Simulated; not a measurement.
## Quasiparticle gap of MgIn2S4 (Fd-3m)

How far does one-shot GW move the PBEsol gap of MgIn2S4 (Fd-3m)?

Program: an electronic-structure code. Level of theory: PBEsol, then G0W0 on it, plane waves, PAW. Results are calculated unless marked as measured.

Report form: the programs' logs are mostly left out.

In doubt: masses and optical values from hybrid runs of this build are listed as unsure (in some of the runs), which bears on the screening that GW takes from such a start.

## (1) Set-up

The structure is cubic, space group Fd-3m (No. 227). The conventional cell has a = 10.687 Å, b = 10.687 Å, c = 10.687 Å, α = 90.00°, β = 90.00°, γ = 90.00°. Nearest to Mg lie 4 S at 2.48 Å. Nearest to In lie 6 S at 2.58 Å. S has 1 Mg at 2.48 Å and 3 In at 2.58 Å nearest. Farther neighbours and most contacts between anions are not listed.

The cell and positions come from the Crystallography Open Database and are kept as given unless a step says otherwise. The default PAW set here is soft_2. Its files were made with PBE.

## (2) Bands along the symmetry lines

Levels along a band path and on the mesh show where this functional puts the band edges.

This step: DFT, PBEsol, plane waves, PAW.

Contents of input.yaml:

```yaml
crystal:
  lattice:
    - [0.0, 5.3435, 5.3435]
    - [5.3435, 0.0, 5.3435]
    - [5.3435, 5.3435, 0.0]
  atoms:
    - { symbol: Mg, position: [0.0, 0.0, 0.0] }
    - { symbol: Mg, position: [0.25, 0.25, 0.25] }
    - { symbol: In, position: [0.625, 0.625, 0.625] }
    - { symbol: In, position: [0.125, 0.625, 0.625] }
    - { symbol: In, position: [0.625, 0.625, 0.125] }
    - { symbol: In, position: [0.625, 0.125, 0.625] }
    - { symbol: S, position: [0.384, 0.384, 0.384] }
    - { symbol: S, position: [0.402, 0.866, 0.866] }
    - { symbol: S, position: [0.384, 0.384, 0.848] }
    - { symbol: S, position: [0.866, 0.402, 0.866] }
    - { symbol: S, position: [0.848, 0.384, 0.384] }
    - { symbol: S, position: [0.866, 0.866, 0.866] }
    - { symbol: S, position: [0.384, 0.848, 0.384] }
    - { symbol: S, position: [0.866, 0.866, 0.402] }
kpoints:
  mp_grid: { grid: [4, 4, 4] }
  band_path:
    path:
      - [[0.0, 0.0, 0.0], [0.5, 0.0, 0.5], [0.625, 0.25, 0.625]]
      - [[0.375, 0.375, 0.75], [0.0, 0.0, 0.0], [0.5, 0.5, 0.5], [0.5, 0.25, 0.75], [0.5, 0.0, 0.5]]
    npoints: 10
hamiltonian:
  xc: pbesol
scf:
  occupations: { method: fermi_dirac, width: 0.02 }
  n_extra_bands: 8
output:
  eigenvalues: true
  write_density: true
  write_potential: true
  elf: true
  volumetric_format: npy
```

Launch:

```console
$ dft run input.yaml --threads 3 --pin off --max-ram 64512MiB --backend cuda --events-out ev --progress --plain --runs-dir out --devices 1 --max-vram 24GiB  # rebuilt from the run's record
```

It took 4.7 s on 1 × NVIDIA H100 80GB HBM3 (shared by 3 runs) with 3 threads of AMD EPYC 7R13 (Zen 3), shared host; peak memory 1.1 GiB.

This step gave:

```yaml
filled_bands: 60
gap: 1.839 eV
valence_top_at: Γ
conduction_bottom_at: Γ
least_direct_gap: 1.839 eV
```

Over mesh and path the gap is 1.839 eV, direct, at k = Γ.

The electronic bands at the labelled points (eV, zero at the top of the highest nominally filled band):

```csv
point,band 57,band 58,band 59,band 60,band 61,band 62,band 63,band 64
Γ,-0.20,0.00,0.00,0.00,1.84,1.84,1.84,2.03
halfway,-0.37,-0.37,-0.17,-0.05,2.37,2.72,2.72,3.21
X,-0.42,-0.42,-0.13,-0.13,3.46,3.46,3.72,3.72
halfway,-0.52,-0.46,-0.22,-0.11,3.48,3.52,3.71,3.72
U,-0.78,-0.53,-0.40,-0.07,3.45,3.62,3.68,3.74
jump to K,-0.78,-0.53,-0.40,-0.07,3.45,3.62,3.68,3.74
halfway,-0.44,-0.39,-0.24,-0.08,2.61,2.63,2.65,3.25
Γ,-0.20,0.00,0.00,0.00,1.84,1.84,1.84,2.03
halfway,-0.41,-0.18,-0.08,-0.08,2.35,2.40,2.40,2.94
L,-0.45,-0.37,-0.08,-0.08,3.13,3.13,3.27,3.33
halfway,-0.62,-0.53,-0.31,-0.12,3.30,3.39,3.49,3.62
W,-0.70,-0.70,-0.30,-0.30,3.66,3.66,3.71,3.71
halfway,-0.56,-0.56,-0.20,-0.20,3.55,3.55,3.72,3.72
X,-0.42,-0.42,-0.13,-0.13,3.46,3.46,3.72,3.72
```

Electrostatic potential energy in the ac plane at fractional y = 0.384, with atoms of S within 0.2 Å of it. With pseudopotentials it is smooth inside the atoms' cores, unlike the true potential.

Ten even steps from '_' (-30 eV) to '@' (11 eV), each cell a mean:
```
@@@@@@@@@@##==--**%%@@@@@@@@@@##--..::**@@
@@@@@@@@@@**..____==%%@@@@@@@@##..____..**
%%@@@@@@@@##......__++@@@@@@@@%%==__..__::
##@@@@@@@@%%==__..__::%%@@@@@@@@##::____..
##@@@@@@@@@@##--____::##@@@@@@@@@@##==..--
%%@@@@@@@@@@@@%%**==**%%@@@@@@@@@@@@%%####
@@@@@@@@@@@@@@@@@@%%%%@@@@@@@@@@@@@@@@@@@@
@@@@@@@@@@@@@@@@@@@@@@@@@@@@@@@@@@@@@@@@@@
@@@@@@@@@@@@@@@@@@@@@@@@@@@@@@@@@@@@@@@@@@
@@@@@@@@@@%%####%%@@@@@@@@@@@@%%##%%@@@@@@
@@@@@@@@@@##--::==##@@@@@@@@%%**::::++%%@@
@@@@@@@@@@**______::##@@@@@@%%==______==%%
@@@@@@@@@@##....::__==%%@@@@@@**__....__**
%%@@%%%%%%%%++__..__::##@@@@@@%%--__..__--
%%%%%%####%%%%++..__--##@@@@@@@@##==....==
%%%%##****##%%%%##**##%%@@@@@@@@@@%%##**##
@@@@%%##****##%%@@@@@@@@@@@@@@@@@@@@@@@@@@
@@@@%%%%##**##%%@@@@@@@@@@@@@@@@@@@@@@@@@@
@@@@@@%%%%##%%%%@@@@@@@@@@@@@@@@@@@@@@@@@@
@@@@@@@@@@%%%%@@@@@@@@@@@@@@@@@@@@@@@@@@@@
@@@@@@@@@@%%%%%%@@@@@@@@@@@@@@%%####%%@@@@
```
Columns run along a (7.6 Å; values clipped at the 3rd and 97th percentile), rows up along c (7.6 Å). Atoms in or near the plane, at fractional coordinates: S at (0.38, 0.38), S at (0.38, 0.85), S at (0.87, 0.87), S at (0.85, 0.38).

Valence density in the ac plane at fractional y = 0.384, with atoms of S within 0.2 Å of it. It is the smooth field of the valence electrons, not physical close to the nuclei.

Ten even steps from '0' (0.0 e/Å³) to '9' (1.1 e/Å³), each cell a mean:
```
000025886310001489952
100026999730001498785
410015964862000378379
520013784894100148889
521001489995200024798
311000136764210001344
110000012332100000011
000001000111000100000
000011211000001221000
000013443100012454200
000025897410013699631
000026988841013798873
200015963873102694496
310013796894101388698
410001379984200147998
310111135653110013565
110011011221100001122
000001000000000000000
000000000000000110000
000011110000001122100
000013432000001355410
```
Columns run along a (7.6 Å), rows up along c (7.6 Å). Atoms in or near the plane, at fractional coordinates: S at (0.38, 0.38), S at (0.38, 0.85), S at (0.87, 0.87), S at (0.85, 0.38).

## (3) One-shot GW

G0W0 replaces the xc potential by a self-energy built once from the orbitals of the start. Levels are corrected in the window of bands that the input names, at points of the mesh.

This step: G0W0 on PBEsol, plane waves, PAW.

Edit input.yaml of step 2 so:

```diff
@@ -21,18 +21,13 @@
 kpoints:
-  mp_grid: { grid: [4, 4, 4] }
-  band_path:
-    path:
-      - [[0.0, 0.0, 0.0], [0.5, 0.0, 0.5], [0.625, 0.25, 0.625]]
-      - [[0.375, 0.375, 0.75], [0.0, 0.0, 0.0], [0.5, 0.5, 0.5], [0.5, 0.25, 0.75], [0.5, 0.0, 0.5]]
-    npoints: 10
+  mp_grid: { grid: [2, 2, 2] }
 hamiltonian:
   xc: pbesol
+  pseudopotentials: { kind: paw, source: dft }
 scf:
-  occupations: { method: fermi_dirac, width: 0.02 }
-  n_extra_bands: 8
-output:
-  eigenvalues: true
-  write_density: true
-  write_potential: true
-  elf: true
-  volumetric_format: npy
+  occupations: { method: fixed }
+gw:
+  n_empty_bands: 3600
+  ecut_chi: 300
+  qp_bands: [v2, c2]
+  qp_kpoints: band_edges
+  screening: { model: contour_deformation }
```

Run time: 79 s. Hardware: 1 × NVIDIA H100 80GB HBM3 (shared by 3 runs) with 3 threads; peak memory 9.8 GiB.

Numbers from this step:

* bands summed: 3676
* RPA ε∞ on this mesh (eigenvalues): 7.486, 7.486, 7.486
* plane waves in the screening matrix: 3647
* q-points in the mesh: 8
* G0W0 gap over the corrected points: 2.874 eV
* k of the valence top: 0, 0, 0
* k of the conduction bottom: 0, 0, 0
* starting gap on the mesh: 1.821 eV
* Z at the valence top: 0.7490
* Z at the conduction bottom: 0.7923
* least direct G0W0 gap over the corrected points: 2.874 eV

Over all 3 irreducible mesh points the G0W0 gap is 2.874 eV, direct, at k = Γ. The PBEsol gap of this run on the mesh is 1.821 eV. The two states that bound the G0W0 gap lie that far apart at the start, so the correction of the gap is 2.874 − 1.821 = +1.053 eV. The start of this run differs from the step before in mesh (4×4×4 and 2×2×2), files (soft_2 PAW and hard PAW) and plane-wave cutoff (420 eV and 710 eV).

Labels follow the order of the start: v1 is the top filled band, c1 the lowest empty one; levels that stay degenerate share a row, the window can cut a multiplet, doubted levels are not marked in this list, bands outside the window were not corrected, and the list may be a part of the corrected levels. The levels before and after the correction (eV, zero at the valence-band top of each column):

```csv
,conduction bottom,valence top
Kohn-Sham,1.82,0.00
G0W0,2.87,0.00
```

|  | level | occupation | energy (eV) |
| --- | --- | --- | --- |
| Kohn-Sham | Γ v2-v1 | 2 | 0.000 |
| Kohn-Sham | Γ c1-c2 | 0 | 1.821 |
| G0W0 | Γ v2-v1 | 2 | 0.000 |
| G0W0 | Γ c1-c2 | 0 | 2.874 |

The parts of the quasiparticle energy for the two states that bound the G0W0 gap, in eV on the run's own scale (QP = start + Σx + Σc − Vxc, with Σc at the quasiparticle energy):

```csv
edge,k,band,start,Σx,Σc,Vxc,Z,QP
valence top,Γ,75,6.842,−18.930,1.933,−16.119,0.749,5.965
conduction bottom,Γ,77,8.663,−8.146,−3.828,−12.149,0.792,8.838
```

## (4) Spin-orbit coupling in PBEsol

This run has two-component orbitals with spin-orbit coupling.

This step: DFT, PBEsol with spin-orbit coupling, plane waves, PAW.

Edit input.yaml of step 3 so:

```diff
@@ -21,13 +21,21 @@
 kpoints:
-  mp_grid: { grid: [2, 2, 2] }
+  mp_grid: { grid: [4, 4, 4] }
+  band_path:
+    path:
+      - [0.0, 0.0, 0.0]
+      - [0.5, 0.0, 0.5]
+      - [0.625, 0.25, 0.625]
+      - [0.375, 0.375, 0.75]
+      - [0.5, 0.5, 0.5]
+      - [0.5, 0.25, 0.75]
+    npoints: 1
 hamiltonian:
   xc: pbesol
-  pseudopotentials: { kind: paw, source: dft }
 scf:
   occupations: { method: fixed }
-gw:
-  n_empty_bands: 3600
-  ecut_chi: 300
-  qp_bands: [v2, c2]
-  qp_kpoints: band_edges
-  screening: { model: contour_deformation }
+  n_extra_bands: 16
+magnetization:
+  noncollinear: true
+  spin_orbit: true
+output:
+  eigenvalues: true
```

Elapsed: 5.7 s, on 1 × NVIDIA H100 80GB HBM3 (shared by 3 runs) with 3 threads; peak memory 1.2 GiB; 9.3 s of CPU time.

This step gave:

| Quantity | Value |
| --- | --- |
| gap | 1.820 eV |
| valence top at | Γ |
| conduction bottom at | Γ |
| least direct gap | 1.820 eV |

Over mesh and listed points the gap is 1.820 eV, direct, at k = Γ. PBEsol+SOC against PBEsol: 1.820 − 1.839 = −0.019 eV, with the same mesh, set of files (read in its fully relativistic form for the spin-orbit run) and cutoff, and both edges at the same k points. The spin-orbit run sees mesh and listed points alone, so its gap is an upper bound: the coupling can move an edge off these points, and the change over the zone, its sign included where it is small, is not known.

## (5) The runs together

Each gap is the least one over the points named; times are wall times on shared hosts, not benchmarks. A G0W0 time includes the run's own self-consistent start. Runs with listed points see these and the mesh alone, so an edge that moves elsewhere is missed. Rows marked * are further runs, not shown as steps, whose inputs differ from the G0W0 step on the same start in the columns given; solver thresholds can differ too.

```
       level   mesh       files, cutoff  bands summed, screening                         points  gap (eV)  valence top  conduction bottom  least direct gap (eV)     time
      PBEsol  4×4×4  soft_2 PAW, 420 eV                        -                  mesh and path     1.839            Γ                  Γ                  1.839    4.7 s
  PBEsol+SOC  4×4×4  soft_2 PAW, 420 eV                        -         mesh and listed points     1.820            Γ                  Γ                  1.820    5.7 s
G0W0@PBEsol*  2×2×2    hard PAW, 710 eV              986, 120 eV  all 3 irreducible mesh points     2.785            Γ                  Γ                  2.785     18 s
G0W0@PBEsol*  2×2×2    hard PAW, 710 eV             2035, 200 eV  all 3 irreducible mesh points     2.846            Γ                  Γ                  2.846     34 s
 G0W0@PBEsol  2×2×2    hard PAW, 710 eV             3676, 300 eV  all 3 irreducible mesh points     2.874            Γ                  Γ                  2.874     79 s
G0W0@PBEsol*  4×4×4    hard PAW, 710 eV              986, 120 eV  all 8 irreducible mesh points     2.851            Γ                  Γ                  2.851  1.9 min
```

## (6) What came out

* PBEsol gap over mesh and path: 1.839 eV, direct, at k = Γ
* G0W0@PBEsol gap over all 3 irreducible mesh points: 2.874 eV, direct, at k = Γ
* PBEsol+SOC gap over mesh and listed points: 1.820 eV
* estimated limit in bands and cutoff, on this mesh: 2.909 eV
* GW settings: 2×2×2 mesh, 3600 empty bands, screening to 300 eV, hard PAW files
* known limits: finite bands, screening cutoff and k mesh; no spin-orbit coupling in G0W0; d shells not analysed

**Reading.** Over all 3 irreducible mesh points the G0W0 gap is 2.874 eV, direct, at k = Γ. The PBEsol gap of this run on the mesh is 1.821 eV. The two states that bound the G0W0 gap lie that far apart at the start, so the correction of the gap is 2.874 − 1.821 = +1.053 eV. The valence state moves by 5.965 − 6.842 = −0.877 eV and the conduction state by 8.838 − 8.663 = +0.175 eV, on the run's own scale; with 986 bands the edge states move by −0.630 and +0.334 eV, so the split between the edges depends on the bands and cutoff. Both edges that PBEsol shows over mesh and path lie at k points where levels were corrected. Levels at other points were not corrected, so a lower G0W0 gap elsewhere in the zone is not ruled out. From 986 bands and 120 eV to 3676 bands and 300 eV the gap moves by 2.874 − 2.785 = +0.089 eV (rung by rung 2.785, 2.846, 2.874 eV); bands and screening cutoff rise together, so their parts are not told apart. A line in one over the bands through the two highest rungs gives 2.874 + (2.874 − 2.846) × 2035 / (3676 − 2035) = 2.909 eV, and through the pair below 2.846 + (2.846 − 2.785) × 986 / (2035 − 986) = 2.903 eV. The two agree within 0.03 eV and the same two states bound the gap in each rung, so 2.909 eV is taken as an estimate of the limit on this mesh. With the 4×4×4 mesh in place of the 2×2×2 mesh and all else as in the G0W0@PBEsol row with 986 bands, the gap differs by 2.851 − 2.785 = +0.066 eV, and that of the start by 1.840 − 1.821 = +0.019 eV. G0W0 on other starts in this series, not shown as steps and not all at these settings: 3.372 eV on HSE06 (2×2×2, hard PAW, 2035 bands, 200 eV). PBEsol+SOC against PBEsol: 1.820 − 1.839 = −0.019 eV, with the same mesh, set of files (read in its fully relativistic form for the spin-orbit run) and cutoff, and both edges at the same k points. The spin-orbit run sees mesh and listed points alone, so its gap is an upper bound: the coupling can move an edge off these points, and the change over the zone, its sign included where it is small, is not known. What spin-orbit coupling does to the G0W0 levels was not computed, so no sum with the G0W0 gap is formed. The G0W0 runs are scalar-relativistic. One-shot GW is known to converge slowly in bands for compounds with shallow d shells. The cell holds In; the filling of the d shell and its place against the gap were not analysed here. G0W0 is shown with one set of atomic data (hard PAW), so the error from the files is not known here.

[Paths, hosts, dates, memory and timing lines, banners, echoed tables and standing remarks are left out of the program output.]

[Logs are printed without paths, hosts, clocks, repeated set-up lines and the standing remarks that a program may print on its own settings, such as how far it seeks lower states.]

[Runs of the session that timed out or met a known fault of the program may be left out.]

[Cells called generated may have been cut or substituted from an entry of the Crystallography Open Database or the Materials Project.]

[Hosts, paths, dates, database ids (printed as entryN), source tags and the programs' standing remarks are cut or masked in the printed files.]

[Where an RPA ε∞ is given, it is that of the G0W0 mesh and is not shown converged in it. Names of k-points follow the symmetry that the program found, which can be lower than the space group named. Band edges on a path are those of the sampled points; other points can move an edge, and change direct to indirect where valleys lie close.]

[Hybrid gaps are those of their k-mesh and are not shown converged in it.]
